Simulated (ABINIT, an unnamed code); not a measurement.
# Quasiparticle gap of LiCl (P6_3mc) in ABINIT

Aim: the G0W0 gap of LiCl (P6_3mc) on LDA, step by step.

Main program and level: ABINIT 10.8.3; LDA and many-body steps on it, plane waves.

Report form: the programs' logs are mostly left out.

### 1. Starting point

It takes space group P6_3mc (No. 186, hexagonal). Conventional cell: a = 3.925 Å, b = 3.925 Å, c = 6.357 Å, α = 90.00°, β = 90.00°, γ = 120.00°. Nearest to Li lie 4 Cl at 2.40 Å. Nearest to Cl lie 4 Li at 2.40 Å. Farther neighbours and most contacts between anions are not listed.

As a file:

```cif
data_structure
_symmetry_space_group_name_H-M 'P6_3mc'
_symmetry_Int_Tables_number 186
_cell_length_a 3.9249
_cell_length_b 3.9249
_cell_length_c 6.3572
_cell_angle_alpha 90.000
_cell_angle_beta 90.000
_cell_angle_gamma 120.000
_cell_volume 84.81
loop_
_atom_site_label
_atom_site_type_symbol
_atom_site_symmetry_multiplicity
_atom_site_Wyckoff_symbol
_atom_site_fract_x
_atom_site_fract_y
_atom_site_fract_z
_atom_site_occupancy
Li1 Li 2 b 0.66667 0.33333 0.87602 1
Cl1 Cl 2 b 0.66667 0.33333 0.49898 1
```

The cell and positions are those that the Materials Project relaxed with its own functionals (PBE, PBE+U or r2SCAN), kept fixed. This is not the form that LiCl usually takes at ambient conditions.

### 2. Ground state

This step: ABINIT 10.8.3; DFT, LDA, plane waves, norm-conserving pseudopotentials.

The ground-state density comes first.

run.abi

```
acell 3*1.0 Angstrom
rprim 
  3.924882208329 0.000000000018 0.000000000000
  -1.962441104180 3.399047699266 0.000000000000
  0.000000000000 0.000000000000 6.357161000000
ntypat 2
znucl 3 17
natom 4
typat 1 1 2 2
xred 
  0.666666666667 0.333333333333 0.876017000000
  0.333333333333 0.666666666667 0.376017000000
  0.666666666667 0.333333333333 0.498984000000
  0.333333333333 0.666666666667 0.998984000000
pp_dirpath "pseudos"
pseudos "Li.upf, Cl.upf"
ecut 33
ngkpt 6 6 4
nshiftk 1
shiftk 0 0 0
kptopt 1
chksymbreak 0
nband 16
occopt 1
tolvrs 1e-10
nstep 60
prtwf 0
optforces 0
optstress 0
indata_prefix "in"
outdata_prefix "out"
tmpdata_prefix "tmp"
```

Launch:

```
$ OMP_NUM_THREADS=1 mpirun -n 4 abinit run.abi > log
```

Run time: 27 s. Hardware: 4 MPI ranks of Arm Neoverse N1, shared host; peak memory 0.34 GiB; 1.8 min of CPU time.

Numbers from this step:

| Property | Result |
| --- | --- |
| total energy | -1287.1176 eV |
| gap | 5.518 eV |
| k of the valence top | 0, 0, 0 |
| k of the conduction bottom | 0, 0, 0 |
| least direct gap | 5.518 eV |

The gap is direct, at Γ.

### 3. Bands along the symmetry lines

Levels along a band path, at the cheap level, show where the edges lie and whether the meshes to come will hold them.

run.abi

```
acell 3*1.0 Angstrom
rprim 
  3.924882208329 0.000000000018 0.000000000000
  -1.962441104180 3.399047699266 0.000000000000
  0.000000000000 0.000000000000 6.357161000000
ntypat 2
znucl 3 17
natom 4
typat 1 1 2 2
xred 
  0.666666666667 0.333333333333 0.876017000000
  0.333333333333 0.666666666667 0.376017000000
  0.666666666667 0.333333333333 0.498984000000
  0.333333333333 0.666666666667 0.998984000000
pp_dirpath "pseudos"
pseudos "Li.upf, Cl.upf"
ecut 33
iscf -2
irdden 1
kptopt 0
nkpt 75
kpt 
  0.00000000 0.00000000 0.00000000
  0.06250000 0.00000000 0.00000000
  0.12500000 0.00000000 0.00000000
  0.18750000 0.00000000 0.00000000
  0.25000000 0.00000000 0.00000000
  0.31250000 0.00000000 0.00000000
  0.37500000 0.00000000 0.00000000
  0.43750000 0.00000000 0.00000000
  0.50000000 0.00000000 0.00000000
  0.47916667 0.04166667 0.00000000
  0.45833333 0.08333333 0.00000000
  0.43750000 0.12500000 0.00000000
  0.41666666 0.16666666 0.00000000
  0.39583333 0.20833333 0.00000000
  0.37500000 0.25000000 0.00000000
  0.35416666 0.29166666 0.00000000
  0.33333333 0.33333333 0.00000000
  0.29166666 0.29166666 0.00000000
  0.25000000 0.25000000 0.00000000
  0.20833333 0.20833333 0.00000000
  0.16666666 0.16666666 0.00000000
  0.12500000 0.12500000 0.00000000
  0.08333333 0.08333333 0.00000000
  0.04166667 0.04166667 0.00000000
  0.00000000 0.00000000 0.00000000
  0.00000000 0.00000000 0.06250000
  0.00000000 0.00000000 0.12500000
  0.00000000 0.00000000 0.18750000
  0.00000000 0.00000000 0.25000000
  0.00000000 0.00000000 0.31250000
  0.00000000 0.00000000 0.37500000
  0.00000000 0.00000000 0.43750000
  0.00000000 0.00000000 0.50000000
  0.06250000 0.00000000 0.50000000
  0.12500000 0.00000000 0.50000000
  0.18750000 0.00000000 0.50000000
  0.25000000 0.00000000 0.50000000
  0.31250000 0.00000000 0.50000000
  0.37500000 0.00000000 0.50000000
  0.43750000 0.00000000 0.50000000
  0.50000000 0.00000000 0.50000000
  0.47916667 0.04166667 0.50000000
  0.45833333 0.08333333 0.50000000
  0.43750000 0.12500000 0.50000000
  0.41666666 0.16666666 0.50000000
  0.39583333 0.20833333 0.50000000
  0.37500000 0.25000000 0.50000000
  0.35416666 0.29166666 0.50000000
  0.33333333 0.33333333 0.50000000
  0.29166666 0.29166666 0.50000000
  0.25000000 0.25000000 0.50000000
  0.20833333 0.20833333 0.50000000
  0.16666666 0.16666666 0.50000000
  0.12500000 0.12500000 0.50000000
  0.08333333 0.08333333 0.50000000
  0.04166667 0.04166667 0.50000000
  0.00000000 0.00000000 0.50000000
  0.50000000 0.00000000 0.50000000
  0.50000000 0.00000000 0.43750000
  0.50000000 0.00000000 0.37500000
  0.50000000 0.00000000 0.31250000
  0.50000000 0.00000000 0.25000000
  0.50000000 0.00000000 0.18750000
  0.50000000 0.00000000 0.12500000
  0.50000000 0.00000000 0.06250000
  0.50000000 -0.00000000 0.00000000
  0.33333333 0.33333333 0.50000000
  0.33333333 0.33333333 0.43750000
  0.33333333 0.33333333 0.37500000
  0.33333333 0.33333333 0.31250000
  0.33333333 0.33333333 0.25000000
  0.33333333 0.33333333 0.18750000
  0.33333333 0.33333333 0.12500000
  0.33333333 0.33333333 0.06250000
  0.33333333 0.33333333 0.00000000
istwfk *1
nband 17
nbdbuf 2
tolwfr 1e-08
nstep 40
prtwf 0
prtvol 0
indata_prefix "in"
outdata_prefix "out"
tmpdata_prefix "tmp"
```

Wall time 50 s (4 MPI ranks); peak memory 0.36 GiB; 3.3 min of CPU time.

Numbers from this step:

```yaml
gap: 5.518 eV
k_of_the_valence_top: 0, 0, 0
k_of_the_conduction_bottom: 0, 0, 0
least_direct_gap: 5.518 eV
```

The gap is 5.518 eV, as in the run before at this level.

The electronic bands at the labelled points (eV, zero at the top of the highest filled band):

| point | band 7 | band 8 | band 9 | band 10 | band 11 | band 12 | band 13 | band 14 |
| --- | --- | --- | --- | --- | --- | --- | --- | --- |
| Γ | -0.33 | -0.02 | -0.02 | 0.00 | 5.52 | 7.80 | 9.65 | 9.65 |
| halfway | -0.80 | -0.62 | -0.18 | -0.15 | 6.65 | 8.53 | 8.84 | 9.86 |
| M | -1.12 | -0.86 | -0.57 | -0.30 | 7.44 | 7.60 | 8.70 | 9.94 |
| halfway | -1.15 | -0.93 | -0.66 | -0.54 | 7.49 | 8.24 | 8.83 | 9.97 |
| K | -1.19 | -0.95 | -0.79 | -0.79 | 7.35 | 9.02 | 9.59 | 9.59 |
| halfway | -1.05 | -0.59 | -0.33 | -0.24 | 7.01 | 8.45 | 9.29 | 9.32 |
| Γ | -0.33 | -0.02 | -0.02 | 0.00 | 5.52 | 7.80 | 9.65 | 9.65 |
| halfway | -0.29 | -0.29 | -0.07 | -0.07 | 5.94 | 7.56 | 9.67 | 9.67 |
| A | -0.18 | -0.18 | -0.18 | -0.18 | 6.83 | 6.83 | 9.83 | 9.83 |
| halfway | -0.58 | -0.58 | -0.40 | -0.40 | 7.20 | 7.20 | 9.43 | 9.43 |
| L | -0.60 | -0.60 | -0.58 | -0.58 | 7.00 | 7.00 | 9.56 | 9.56 |
| halfway | -0.97 | -0.97 | -0.44 | -0.44 | 7.47 | 7.47 | 9.37 | 9.37 |
| H | -1.39 | -1.39 | -0.41 | -0.41 | 8.33 | 8.33 | 8.45 | 8.45 |
| halfway | -0.68 | -0.68 | -0.44 | -0.44 | 7.37 | 7.37 | 9.33 | 9.33 |
| A | -0.18 | -0.18 | -0.18 | -0.18 | 6.83 | 6.83 | 9.83 | 9.83 |
| jump to L | -0.60 | -0.60 | -0.58 | -0.58 | 7.00 | 7.00 | 9.56 | 9.56 |
| halfway | -0.91 | -0.79 | -0.49 | -0.39 | 7.02 | 7.43 | 9.52 | 9.58 |
| M | -1.12 | -0.86 | -0.57 | -0.30 | 7.44 | 7.60 | 8.70 | 9.94 |
| jump to H | -1.39 | -1.39 | -0.41 | -0.41 | 8.33 | 8.33 | 8.45 | 8.45 |
| halfway | -1.37 | -1.09 | -0.57 | -0.57 | 7.71 | 8.81 | 8.81 | 8.92 |
| K | -1.19 | -0.95 | -0.79 | -0.79 | 7.35 | 9.02 | 9.59 | 9.59 |

### 4. Empty states on the mesh, 3×3×2 mesh, 74 bands

The sums over transitions need many empty states on a uniform mesh; this step solves for them.

run.abi

```
acell 3*1.0 Angstrom
rprim 
  3.924882208329 0.000000000018 0.000000000000
  -1.962441104180 3.399047699266 0.000000000000
  0.000000000000 0.000000000000 6.357161000000
ntypat 2
znucl 3 17
natom 4
typat 1 1 2 2
xred 
  0.666666666667 0.333333333333 0.876017000000
  0.333333333333 0.666666666667 0.376017000000
  0.666666666667 0.333333333333 0.498984000000
  0.333333333333 0.666666666667 0.998984000000
pp_dirpath "pseudos"
pseudos "Li.upf, Cl.upf"
ecut 33
ngkpt 3 3 2
nshiftk 1
shiftk 0 0 0
kptopt 1
chksymbreak 0
iscf -2
irdden 1
istwfk *1
nband 74
nbdbuf 6
tolwfr 1e-09
nstep 60
prtvol 0
indata_prefix "in"
outdata_prefix "out"
tmpdata_prefix "tmp"
```

The job ended after 28 s (4 MPI ranks; peak memory 0.3 GiB; 1.9 min of CPU time).

Numbers from this step:

```
gap                                                           : 5.518 eV
k of the valence top                                          : 0, 0, 0
k of the conduction bottom                                    : 0, 0, 0
least direct gap                                              : 5.518 eV
k points computed                                             : 6
lowest point of the top converged band, above the valence top : 41.18 eV
```

On this mesh the gap is 5.518 eV.

### 5. Screening, 3×3×2 mesh, 68 bands, screening to 98 eV

The RPA dielectric matrix is built and inverted for each q.

This step: RPA screening on LDA, plane waves, norm-conserving pseudopotentials.

Edit run.abi of step 4 so:

```diff
@@ -22,10 +22,11 @@
 chksymbreak 0
-iscf -2
-irdden 1
 istwfk *1
-nband 74
-nbdbuf 6
-tolwfr 1e-09
-nstep 60
-prtvol 0
+occopt 1
+irdwfk 1
+optdriver 3
+nband 68
+ecuteps 3.6
+inclvkb 2
+awtr 1
+symchi 1
 indata_prefix "in"
```

Wall time 15 s (4 MPI ranks); peak memory 0.73 GiB.

This step gave:

```
ε∞ with local fields, on this mesh, along the program's q direction : 2.442
the same without local fields                                       : 2.890
plasma frequency                                                    : 18.03 eV
plane waves in the screening matrix                                 : 185
```

Local fields lower ε∞ by 16 %. On a Γ-centred mesh this coarse the value itself is usually too large, while a short band sum pulls it down.

### 6. Self-energy, 3×3×2 mesh, 68 bands, screening to 98 eV

The self-energy is evaluated for the states that the input lists, and the levels follow from it, in one-shot runs by the linearised quasiparticle equation.

This step: G0W0 on LDA, plane waves, norm-conserving pseudopotentials.

Edit run.abi of step 5 so:

```diff
@@ -25,8 +25,15 @@
 irdwfk 1
-optdriver 3
+optdriver 4
 nband 68
+gwcalctyp 0
+ecutsigx 33
+symsigma 1
+nkptgw 1
+kptgw 
+  0.0000000000 0.0000000000 0.0000000000
+bdgw 
+  8 12
 ecuteps 3.6
-inclvkb 2
-awtr 1
-symchi 1
+irdscr 1
+ppmodel 1
 indata_prefix "in"
```

Run time: 4.9 s. Hardware: 4 MPI ranks; peak memory 0.46 GiB.

This step gave:

```
G0W0 gap on the points computed              : 8.505 eV
starting gap on the mesh                     : 5.518 eV
k of the valence top                         : 0, 0, 0
k of the conduction bottom                   : 0, 0, 0
Z at the valence top                         : 0.811
Z at the conduction bottom                   : 0.861
least direct G0W0 gap on the computed points : 8.505 eV
```

The gap on the mesh goes from 5.52 eV to 8.50 eV, a correction of +2.99 eV.

Limits: finite bands, cutoff and mesh; coarse k mesh. v1 is the top filled band, c1 the lowest empty one. Levels before and after the correction, in eV, zero at the valence-band top of each column:

|  | conduction bottom | valence top |
| --- | --- | --- |
| Kohn-Sham | 5.52 | 0.00 |
| G0W0 | 8.51 | 0.00 |

|  | level | energy (eV) |
| --- | --- | --- |
| Kohn-Sham | Γ v3-v2 | -0.019 |
| Kohn-Sham | Γ v1 | 0.000 |
| Kohn-Sham | Γ c1 | 5.518 |
| Kohn-Sham | Γ c2 | 7.804 |
| G0W0 | Γ v3-v2 | -0.025 |
| G0W0 | Γ v1 | 0.000 |
| G0W0 | Γ c1 | 8.505 |
| G0W0 | Γ c2 | 11.093 |

### 7. Where the time went

Times are wall times on 4 MPI ranks of Arm Neoverse N1, shared host, good to a factor of about two.

| step | time | share | memory (GiB) |
| --- | --- | --- | --- |
| ground state | 27 s | 22 % | 0.34 |
| bands along the symmetry lines | 50 s | 40 % | 0.36 |
| empty states on the mesh | 28 s | 22 % | 0.3 |
| screening | 15 s | 12 % | 0.73 |
| self-energy | 4.9 s | 4 % | 0.46 |

### 8. Results

| Property | Result |
| --- | --- |
| LDA gap | 5.52 eV, direct |
| G0W0 gap on the mesh | 8.50 eV |
| GW settings | 3×3×2 mesh, 68 bands, screening to 98 eV, Godby-Needs plasmon pole |
| known limits | not at the basis limit; coarse k mesh |

What this shows: G0W0 moves the gap on the mesh from 5.52 eV to 8.50 eV (+2.99 eV), with Z of 0.81 and 0.86 at the edges. Local fields lower the RPA ε∞ on this mesh from 2.89 to 2.44; a Γ-centred mesh this coarse tends to raise both, most where the direct gap is narrow, while a short band sum lowers them. Only 1 of the mesh's irreducible points was corrected, so a valley elsewhere could overtake. The dearest step here is «bands along the symmetry lines». Bands and cutoff are finite, so the gap is not at the basis limit. The miss can reach some tenths of an eV and take either sign; the mesh is an error of its own. In the G0W0 run levels were corrected at 1 k point alone, so a gap called «on the mesh» is the least over those, and an edge elsewhere would be missed. The 3×3×2 mesh is coarse for this cell, which bears on the long-range parts of exchange and screening.

[Paths, hosts, dates, memory and timing lines, banners, echoed tables and standing remarks are left out of the program output.]

[Logs are printed without paths, hosts, clocks, repeated set-up lines and the standing remarks that a program may print on its own settings, such as how far it seeks lower states.]

[Runs of the session that timed out or met a known fault of the program may be left out.]

[Hosts, paths, dates, database ids (printed as entryN), source tags and the programs' standing remarks are cut or masked in the printed files.]

[G0W0 gaps are taken among the corrected bands and points alone; a level outside them can change the order at an edge.]

[Where the unnamed code stands beside ABINIT at settings called matched, ABINIT's density can come from a denser mesh and the files from another edition; pairs whose starting gaps differed by over 0.03 eV were left out, so agreement reads better than it is.]
